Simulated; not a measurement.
# The substitutional impurity Hf_Si in SiC (P6_3mc) at charge 0

How does the lattice of SiC (P6_3mc) respond to Hf_Si at charge 0, and which states lie at the filling edge? The model is a cell of 108 host atoms with 1 Si taken out and 1 Hf put in.

Calculated with an electronic-structure code; plane-wave PAW DFT, r2SCAN; relaxation and single points of a defect supercell.

## Step 1: The structure

The cell holds 108 atoms: 53 Si, 54 C and 1 Hf. Its edges and angles: a = 9.236 Å, b = 9.236 Å, c = 15.108 Å, α = 90.0°, β = 90.0°, γ = 120.0°. It derives from SiC (space group P6_3mc). Nearest the centre at fractional (0.667, 0.667, 0.500): Hf101 at 0.00 Å, C71 at 1.89 Å, C107 at 1.89 Å, C59 at 1.89 Å, C104 at 1.89 Å, Si77 at 3.08 Å, Si53 at 3.08 Å, Si5 at 3.08 Å.

The host's dielectric constants go in as inputs: (7.09, 7.09, 7.35) for the electrons alone, (10.43, 10.43, 10.95) with the ions, computed on the host (DFPT, PBEsol, on the r2SCAN cell), and a cell off the functional's own equilibrium shifts the ionic part.

The cell's shortest repeat is 9.2 Å.

## Step 2: Relaxation, r2SCAN

Random displacements of about 0.05 Å break the site symmetry at the start, so that the relaxation can reach a distorted minimum if there is one. Forces are taken at one point at (¼, ¼, ¼).

Contents of q0.relax/input.yaml:

```yaml
crystal:
  lattice:
    - [9.23599493, 0.0, 0.0]
    - [-4.61799746, 7.99860624, 0.0]
    - [0.0, 0.0, 15.1078644]
  atoms:
    - { symbol: Si, position: [0.11111111, 0.22222222, 0.8329854] }
    - { symbol: Si, position: [0.22222222, 0.11111111, 0.3329854] }
[... 2 atom lines left out ...]
    - { symbol: Si, position: [0.0, 0.0, 0.49972248] }
[... 2 atom lines left out ...]
    - { symbol: C, position: [0.0, 0.0, 0.37436694] }
[... 2 atom lines left out ...]
    - { symbol: C, position: [0.22222222, 0.11111111, 0.54152848] }
[... 2 atom lines left out ...]
    - { symbol: Si, position: [0.22222222, 0.44444444, 0.3329854] }
    - { symbol: Si, position: [0.22222222, 0.44444444, 0.66650102] }
[... 7 atom lines left out ...]
    - { symbol: C, position: [0.22222222, 0.44444444, 0.54152848] }
[... 5 atom lines left out ...]
    - { symbol: Si, position: [0.0, 0.66666667, 0.49972248] }
[... 2 atom lines left out ...]
    - { symbol: C, position: [0.0, 0.66666667, 0.37436694] }
    - { symbol: C, position: [0.11111111, 0.88888889, 0.70799668] }
[... 1 atom line left out ...]
    - { symbol: C, position: [0.22222222, 0.77777778, 0.54152848] }
[... 5 atom lines left out ...]
    - { symbol: Si, position: [0.33333333, 0.0, 0.49972248] }
[... 3 atom lines left out ...]
    - { symbol: C, position: [0.44444444, 0.22222222, 0.70799668] }
[... 1 atom line left out ...]
    - { symbol: C, position: [0.55555556, 0.11111111, 0.54152848] }
[... 2 atom lines left out ...]
    - { symbol: Si, position: [0.55555556, 0.44444444, 0.3329854] }
    - { symbol: Si, position: [0.55555556, 0.44444444, 0.66650102] }
[... 1 atom line left out ...]
    - { symbol: Si, position: [0.33333333, 0.33333333, 0.49972248] }
[... 2 atom lines left out ...]
    - { symbol: C, position: [0.33333333, 0.33333333, 0.37436694] }
    - { symbol: C, position: [0.44444444, 0.55555556, 0.70799668] }
    - { symbol: C, position: [0.55555556, 0.44444444, 0.20799668] }
    - { symbol: C, position: [0.55555556, 0.44444444, 0.54152848] }
[... 2 atom lines left out ...]
    - { symbol: Si, position: [0.55555556, 0.77777778, 0.3329854] }
    - { symbol: Si, position: [0.55555556, 0.77777778, 0.66650102] }
[... 1 atom line left out ...]
    - { symbol: Si, position: [0.33333333, 0.66666667, 0.49972248] }
[... 2 atom lines left out ...]
    - { symbol: C, position: [0.33333333, 0.66666667, 0.37436694] }
    - { symbol: C, position: [0.44444444, 0.88888889, 0.70799668] }
    - { symbol: C, position: [0.55555556, 0.77777778, 0.20799668] }
    - { symbol: C, position: [0.55555556, 0.77777778, 0.54152848] }
[... 2 atom lines left out ...]
    - { symbol: Si, position: [0.88888889, 0.11111111, 0.3329854] }
    - { symbol: Si, position: [0.88888889, 0.11111111, 0.66650102] }
[... 1 atom line left out ...]
    - { symbol: Si, position: [0.66666667, 0.0, 0.49972248] }
[... 2 atom lines left out ...]
    - { symbol: C, position: [0.66666667, 0.0, 0.37436694] }
[... 2 atom lines left out ...]
    - { symbol: C, position: [0.88888889, 0.11111111, 0.54152848] }
[... 2 atom lines left out ...]
    - { symbol: Si, position: [0.88888889, 0.44444444, 0.3329854] }
    - { symbol: Si, position: [0.88888889, 0.44444444, 0.66650102] }
[... 1 atom line left out ...]
    - { symbol: Si, position: [0.66666667, 0.33333333, 0.49972248] }
[... 2 atom lines left out ...]
    - { symbol: C, position: [0.66666667, 0.33333333, 0.37436694] }
    - { symbol: C, position: [0.77777778, 0.55555556, 0.70799668] }
[... 1 atom line left out ...]
    - { symbol: C, position: [0.88888889, 0.44444444, 0.54152848] }
[... 2 atom lines left out ...]
    - { symbol: Si, position: [0.88888889, 0.77777778, 0.3329854] }
    - { symbol: Si, position: [0.88888889, 0.77777778, 0.66650102] }
[... 1 atom line left out ...]
    - { symbol: Hf, position: [0.66666667, 0.66666667, 0.49972248] }
[... 2 atom lines left out ...]
    - { symbol: C, position: [0.66666667, 0.66666667, 0.37436694] }
    - { symbol: C, position: [0.77777778, 0.88888889, 0.70799668] }
    - { symbol: C, position: [0.88888889, 0.77777778, 0.20799668] }
    - { symbol: C, position: [0.88888889, 0.77777778, 0.54152848] }
    - { symbol: C, position: [0.77777778, 0.88888889, 0.04152848] }
  host:
    repeats: [3, 3, 1]
    atoms:
      - { symbol: Si, position: [0.33333333, 0.66666667, 0.8329854] }
      - { symbol: Si, position: [0.66666667, 0.33333333, 0.3329854] }
      # ... 10 more atoms of the perfect host
basis:
  ecutwfc: 500
  xc_grid: 2
hamiltonian:
  xc: r2scan
  pseudopotentials: { kind: paw, paw: { folder: soft_1 } }
kpoints:
  mp_grid: { grid: [1, 1, 1], shift: [0.25, 0.25, 0.25] }
scf:
  occupations: { method: fixed }
  max_iter: 60
output:
  forces: true
  charged_corrections:
    epsilon: [7.09, 7.09, 7.35]
    static_epsilon: [10.43, 10.43, 10.95]
    defect_position: [0.666667, 0.666667, 0.499722]
relax:
  f_tol: 0.02
  max_steps: 80
  random_displacement: { amplitude: 0.05, seed: 7052 }
checkpoint:
  write: "../q0.relax.run"
  compress: false
  write_wavefunctions: true
  write_every: 100000
```

Launch:

```sh
> dft run input.yaml --threads 4 --pin off --max-ram 15073MiB --backend cpu --events-out ev --progress --plain --runs-dir out
```

Numbers of over 12 decimals in the logs are rounded to 6 here.

Log:

```text
[... repeated set-up lines and file paths are left out, and long positions are rounded to six places ...]
Engine: dft, aarch64-unknown-linux-gnu
Pseudopotentials: kind: paw
Pseudopotential: Si, paw, valence charge 4, recommended cutoff 500 eV (meta_gga), soft_1/Si.paw
Pseudopotential: C, paw, valence charge 4, recommended cutoff 500 eV (meta_gga), soft_1/C.paw
Pseudopotential: Hf, paw, valence charge 26, recommended cutoff 500 eV (meta_gga), soft_1/Hf.paw
Functional definition: r2SCAN
  parameter k0 = 0.174
  parameter k1 = 0.065
  parameter a1 = 4.9479
  exchange = r2scan_x(k0 = k0, k1 = k1, a1 = a1)
  correlation = r2scan_c
Crystal: 108 atoms, lattice volume = 1116.095 Å³
Basis set: ecut = 500 eV, 28399 PW (Γ), exchange–correlation on 144×144×240 points (8 copies of the dense FFT grid, shifted against one another)
Bands: 335, of which v1, the nominal top of the filled ones, is band 227 counted from 1 (226 counted from 0)
Symmetry: 1 space group operations
k-points: 1
Non-local potential: Si, projectors of the file, l = 0: 2, l = 1: 2, l = 2: 1
Non-local potential: C, projectors of the file, l = 0: 2, l = 1: 2, l = 2: 1
Non-local potential: Hf, projectors of the file, l = 0: 3, l = 1: 2, l = 2: 2, l = 3: 3
PAW form: soft (Blöchl's): semilocal exchange-correlation on the pseudo side does not see the compensation charge
PAW frozen core: Si, regenerated for the run's functional (the file was generated under x = pbe(κ = 0.804, μ = 0.219515), c = pbe(β = 0.066725))
PAW frozen core: C, regenerated for the run's functional (the file was generated under x = pbe(κ = 0.804, μ = 0.219515), c = pbe(β = 0.066725))
PAW frozen core: Hf, regenerated for the run's functional (the file was generated under x = pbe(κ = 0.804, μ = 0.219515), c = pbe(β = 0.066725))
PAW one-centre angular grid: Si, 302 points (default); XC on 160 Gauss nodes
PAW one-centre angular grid: C, 302 points (default); XC on 219 of its mesh's 2255 points in the sphere
PAW one-centre angular grid: Hf, 974 points (default); XC on 224 Gauss nodes
Initial density: superposition of atomic densities (chi_scale 0.1, normalization cell, long waves kept (reshape's long-wave potential 0.78 eV rms))
Initial wavefunctions: pseudopotential atomic-orbital guess
Functional: x = r2scan, c = r2scan; τ floored in thin density (d = 2e-4 eV/Å³)
SCF iter   1: F=—  HF=-63295.222897 eV  |F-HF|=—  |Δ(HF+E_count)|=         —  Δρ=1.35e-1  dr2=2.94e2  dr2_τ=2.86e1  ethr=3.10e-3  ⟨swp⟩=4.0  Hψ=1126  notcnv=0  defer=106
preconditioner: auto → Resta (q_TF=auto, 2.348 Å⁻¹)  ε∞=3.9  [insulator: Δε(μ)=0.247 eV  Ē_g=13.861 eV  n_scr=244 (ndim 8)  ℏωp=23.5 eV  f_vac=0.000  ε∞_Penn≈3.9]
SCF iter   2: F=—  HF=-63222.820332 eV  |F-HF|=—  |Δ(HF+E_count)|=    7.24e1  Δρ=5.08e-2  dr2=3.03e1  dr2_τ=3.01e0  ethr=3.10e-3  ⟨swp⟩=4.0  Hψ=702  notcnv=0  defer=105
SCF iter   3: F=—  HF=-63223.553217 eV  |F-HF|=—  |Δ(HF+E_count)|=   7.33e-1  Δρ=2.02e-2  dr2=3.21e0  dr2_τ=2.20e-1  ethr=3.10e-3  ⟨swp⟩=4.0  Hψ=471  notcnv=0  defer=104
SCF iter   4: F=—  HF=-63223.642681 eV  |F-HF|=—  |Δ(HF+E_count)|=   8.95e-2  Δρ=9.72e-3  dr2=7.77e-1  dr2_τ=6.76e-2  ethr=7.08e-4  ⟨swp⟩=5.0  Hψ=627  notcnv=0  defer=105
SCF iter   5: F=—  HF=-63223.521002 eV  |F-HF|=—  |Δ(HF+E_count)|=   1.22e-1  Δρ=1.62e-3  dr2=2.56e-2  dr2_τ=4.71e-3  ethr=1.71e-4  ⟨swp⟩=3.0  Hψ=579  notcnv=0  defer=106
SCF iter   6: F=—  HF=-63223.523251 eV  |F-HF|=—  |Δ(HF+E_count)|=   2.25e-3  Δρ=6.26e-4  dr2=3.10e-3  dr2_τ=3.95e-4  ethr=5.64e-6  ⟨swp⟩=2.0  Hψ=514  notcnv=0  defer=106
SCF iter   7: F=—  HF=-63223.523824 eV  |F-HF|=—  |Δ(HF+E_count)|=   5.73e-4  Δρ=1.89e-4  dr2=3.32e-4  dr2_τ=1.61e-5  ethr=6.83e-7  ⟨swp⟩=2.0  Hψ=461  notcnv=0  defer=106
SCF iter   8: F=—  HF=-63223.523952 eV  |F-HF|=—  |Δ(HF+E_count)|=   1.28e-4  Δρ=3.58e-5  dr2=1.91e-5  dr2_τ=3.26e-6  ethr=7.32e-8  ⟨swp⟩=2.0  Hψ=459  notcnv=0  defer=106
SCF iter   9: F=-63223.523950 eV  HF=-63223.523951 eV  |F-HF|=5.05e-7  |Δ(HF+E_count)|=   1.41e-6  Δρ=9.88e-6  dr2=1.51e-6  dr2_τ=2.95e-7  ethr=2.20e-9  ⟨swp⟩=5.0  Hψ=971  notcnv=0
SCF 1 converged in 9 iterations: F = -63223.523950 eV  dr2 = 1.51e-6
  greatest PAW one-centre occupation: 0.998 electrons in one spin orbital (limit 2), on the Hf atom at site 100 (counted from 0), in its partial waves of l = 0
relax step   1: F+E_penalty+E_count = -63223.52395002 eV  Δ(F+E_penalty+E_count) = +0.000e0 eV  max|allowed force component| = 6.902e0 eV/Å  Δτ_max = 0.0000 Å  (9 SCF iters, dr2 threshold 1.00e-5 eV, accepted)
[... the SCF cycles and remarks between the steps are left out from here to the last step ...]
relax step   2: F+E_penalty+E_count = -63227.96189464 eV  Δ(F+E_penalty+E_count) = -4.438e0 eV  max|allowed force component| = 1.304e0 eV/Å  Δτ_max = 0.1887 Å  (7 SCF iters, dr2 threshold 1.00e-4 eV, accepted)
relax step   3: F+E_penalty+E_count = -63228.79221377 eV  Δ(F+E_penalty+E_count) = -8.303e-1 eV  max|allowed force component| = 1.723e-1 eV/Å  Δτ_max = 0.0565 Å  (6 SCF iters, dr2 threshold 1.00e-4 eV, accepted)
relax step   4: F+E_penalty+E_count = -63228.79952654 eV  Δ(F+E_penalty+E_count) = -7.313e-3 eV  max|allowed force component| = 2.140e-1 eV/Å  Δτ_max = 0.0293 Å  (6 SCF iters, dr2 threshold 1.86e-6 eV, accepted)
relax step   5: F+E_penalty+E_count = -63228.80434064 eV  Δ(F+E_penalty+E_count) = -4.814e-3 eV  max|allowed force component| = 1.635e-2 eV/Å  Δτ_max = 0.0172 Å  (5 SCF iters, dr2 threshold 2.86e-6 eV, accepted)
iter 1 solved again at ethr=2.63e-10 eV; its pass at ethr=3.10e-3 eV (dr2=1.20e-6 eV) is discarded
SCF iter   1: F=—  HF=-63228.804343 eV  |F-HF|=—  |Δ(HF+E_count)|=         —  Δρ=1.22e-5  dr2=1.20e-6  dr2_τ=2.12e-7  ethr=2.63e-10  ⟨swp⟩=1.0  Hψ=754  notcnv=0  defer=105
SCF iter   2: F=—  HF=-63228.804343 eV  |F-HF|=—  |Δ(HF+E_count)|=   6.43e-7  Δρ=6.48e-6  dr2=3.09e-7  dr2_τ=6.70e-8  ethr=2.63e-10  ⟨swp⟩=3.0  Hψ=460  notcnv=0  defer=105
SCF iter   3: F=—  HF=-63228.804343 eV  |F-HF|=—  |Δ(HF+E_count)|=   7.33e-8  Δρ=4.34e-6  dr2=1.17e-7  dr2_τ=7.15e-9  ethr=2.20e-11  ⟨swp⟩=5.0  Hψ=1020  notcnv=0
SCF iter   4: F=-63228.804343 eV  HF=-63228.804343 eV  |F-HF|=7.57e-10  |Δ(HF+E_count)|=   7.07e-8  Δρ=4.51e-7  dr2=1.83e-9  dr2_τ=1.82e-10  ethr=2.20e-11  ⟨swp⟩=4.0  Hψ=918  notcnv=0
SCF 6 converged in 4 iterations: F = -63228.804343 eV  dr2 = 1.83e-9
relax step   6: F+E_penalty+E_count = -63228.80434271 eV  Δ(F+E_penalty+E_count) = -2.073e-6 eV  max|allowed force component| = 1.626e-2 eV/Å  Δτ_max = 0.0000 Å  (4 SCF iters, accepted)
NSCF: frozen V_eff on 1 k-points
the band table was solved once a step of the walk had ended and its energy, with any forces and stress, was formed, with the checks that follow a solve (1702 applications of the Hamiltonian). They found nothing against the state; [...]
iter 1 solved again at ethr=1.00e-12 eV; its pass at ethr=3.10e-3 eV (dr2=1.85e-9 eV) is discarded
SCF iter   1: F=—  HF=-63228.804343 eV  |F-HF|=—  |Δ(HF+E_count)|=         —  Δρ=4.51e-7  dr2=1.83e-9  dr2_τ=1.82e-10  ethr=1.00e-12  ⟨swp⟩=2.0  Hψ=1143  notcnv=0
SCF iter   2: F=-63228.804343 eV  HF=-63228.804343 eV  |F-HF|=3.78e-10  |Δ(HF+E_count)|=  6.77e-10  Δρ=2.67e-7  dr2=6.15e-10  dr2_τ=1.89e-11  ethr=1.00e-12  ⟨swp⟩=3.0  Hψ=567  notcnv=0
SCF 7 converged in 2 iterations: F = -63228.804343 eV  dr2 = 6.15e-10
NSCF: frozen V_eff on 1 k-points
the band table was solved once a step of the walk had ended and its energy, with any forces and stress, was formed, with the checks that follow a solve (1067 applications of the Hamiltonian). They found nothing against the state; [...]
SCF converged after 2 iterations
Free energy (F): -63228.804343 eV
Harris-Foulkes:  -63228.804343 eV  (|F-HF|=3.78e-10)
Internal energy: -63228.804343 eV  (E = F + TS)
E sigma→0 (E₀):  -63228.804343 eV
Fermi energy:    9.388465 eV
--- Per-component energies (eV) ---
  E_band       = 1245.890732
  E_kinetic    = 7601.953554
  E_local      = -15653.332720  (includes V_loc(G=0)·N_el)
  E_nonlocal   = 2418.089420
  E_hartree    = 6874.849159
  E_xc         = -5685.291295
  E_vxc        = -6603.108146  (∫ρ·V_xc dr)
  E_paw        = -40681.315288  (= ΣΔE_a)
  E_vpaw       = -575.754984  (= ΣTr[D̂ρ^β])
  E_aug_tail   = 0.000867  (compensation charges beyond the density's cutoff)
  E_vtau       = 308.344354  (kinetic-family band-sum trace: ∫τ·v_τ [+ j·A + Jᵃ·Aᵃ] dr)
  E_ewald      = -18098.690850
  E_core_change = -5.067190  (= ΣΔE_core)
  E_smearing   = -0.000000  (= −TS)
  E_closure    = 0.000000  (closes the sum)
  Σ components = -63228.804343   (vs F -63228.804343, Δ=0.00e0)
--- Forces (eV/Å), atoms counted from 1 ---
  atom   1  Si     0.00277862    -0.00221924     0.00065994
  atom   2  Si    -0.00140040     0.00366567    -0.00589444
  [... 2 atoms left out ...]
  atom   5  Si    -0.01035343     0.00179874    -0.00634665
  [... 47 atoms left out ...]
  atom  53  Si    -0.00701748     0.00611466    -0.00487816
  [... 5 atoms left out ...]
  atom  59  C      0.00915751    -0.00104098     0.00088067
  [... 5 atoms left out ...]
  atom  65  Si    -0.00554766     0.00557620    -0.00079273
  [... 5 atoms left out ...]
  atom  71  C      0.00767539    -0.00538753    -0.00440746
  [... 5 atoms left out ...]
  atom  77  Si     0.00071989     0.00337274    -0.00053532
  [... 11 atoms left out ...]
  atom  89  Si    -0.00604741     0.01393978    -0.00717835
  [... 11 atoms left out ...]
  atom 101  Hf    -0.00184401     0.00879751    -0.00450713
  [... 2 atoms left out ...]
  atom 104  C      0.00746548     0.00170715     0.00415240
  [... 2 atoms left out ...]
  atom 107  C     -0.00033445    -0.01092889    -0.00242951
  [... 1 atom left out ...]
  max |Σ_I F_I| component: 6.96e-2 eV/Å
--- Band table (eV) ---
  k-point 0: bands = ["-52.3991", "-20.6802", "-20.6462", "-20.6180", [... 327 left out ...] "18.3289", "18.3600", "18.3754", "18.4210"]
--- Relaxed structure (6 steps of the walk, 6 accepted, 0 SCFs on fresh bases) ---
  F+E_penalty+E_count = -63228.80434271 eV   max|allowed force component| = 1.626e-2 eV/Å
  atoms:
    - { symbol: Si, position: [0.111654, 0.221872, 0.833082] }
    - { symbol: Si, position: [0.222100, 0.111407, 0.332725] }
    [... 2 atoms left out ...]
    - { symbol: Si, position: [0.003460, 0.002000, 0.500511] }
    [... 47 atoms left out ...]
    - { symbol: Si, position: [0.331567, 0.330103, 0.500509] }
    [... 5 atoms left out ...]
    - { symbol: C, position: [0.546494, 0.424798, 0.546580] }
    [... 5 atoms left out ...]
    - { symbol: Si, position: [0.330512, 0.668507, 0.500216] }
    [... 5 atoms left out ...]
    - { symbol: C, position: [0.544366, 0.789221, 0.546686] }
    [... 5 atoms left out ...]
    - { symbol: Si, position: [0.665013, 0.003032, 0.500215] }
    [... 11 atoms left out ...]
    - { symbol: Si, position: [0.665459, 0.330881, 0.500422] }
    [... 11 atoms left out ...]
    - { symbol: Hf, position: [0.665038, 0.668320, 0.497762] }
    [... 2 atoms left out ...]
    - { symbol: C, position: [0.666080, 0.667510, 0.360335] }
    [... 2 atoms left out ...]
    - { symbol: C, position: [0.908770, 0.787109, 0.546554] }
    [... 1 atom left out ...]
```

Wall time 3.9 min (4 threads of Arm Neoverse V1, shared host); peak memory 3.1 GiB.

The steps of the relaxation:

```
step  energy less that of the first step (eV)  largest force component (eV/Å)
   1                                   0.0000                          6.9015
   2                                  -4.4379                          1.3037
   3                                  -5.2683                          0.1723
   4                                  -5.2756                          0.2140
   5                                  -5.2804                          0.0164
   6                                  -5.2804                          0.0163
```

The atoms that moved most (Å, from the sites as typed, ahead of the random displacement):

```csv
atom,dx,dy,dz,length
C104,-0.010,0.006,-0.213,0.214
C71,-0.157,0.091,0.077,0.197
C107,0.139,0.074,0.075,0.175
C59,0.006,-0.158,0.075,0.175
Si62,-0.024,0.014,-0.057,0.063
Si98,0.011,0.012,-0.054,0.056
Si50,-0.005,-0.016,-0.054,0.056
Si63,-0.025,0.014,0.036,0.046
```

The largest force component ends at 0.0163 eV/Å, within the tolerance of 0.02 eV/Å. The energy fell by 5.28 eV, counted from the randomly displaced start.

Neighbours of Hf101 at the end:

| atom | distance (Å) |
| --- | --- |
| C71 | 2.069 |
| C104 | 2.076 |
| C59 | 2.083 |
| C107 | 2.084 |
| Si65 | 3.091 |
| Si77 | 3.092 |
| Si53 | 3.102 |
| Si5 | 3.104 |
| Si62 | 3.104 |
| Si50 | 3.118 |
| Si89 | 3.119 |
| Si98 | 3.119 |
| Si29 | 3.120 |
| Si63 | 3.139 |
| Si51 | 3.157 |
| Si99 | 3.158 |

(Continued in part 2 of 2.)

[Logs are printed without paths, hosts, clocks, repeated set-up lines and the standing remarks that a program may print on its own settings, such as how far it seeks lower states.]

[Hosts, paths, dates, database ids (printed as entryN), source tags and the programs' standing remarks are cut or masked in the printed files.]

[A defect's name tells the site on which it was built; relaxed atoms can leave that site.]

[For some hosts the program warned that the k-mesh of the response run may be too coarse for force constants and the static dielectric constant; such warnings are not shown here.]
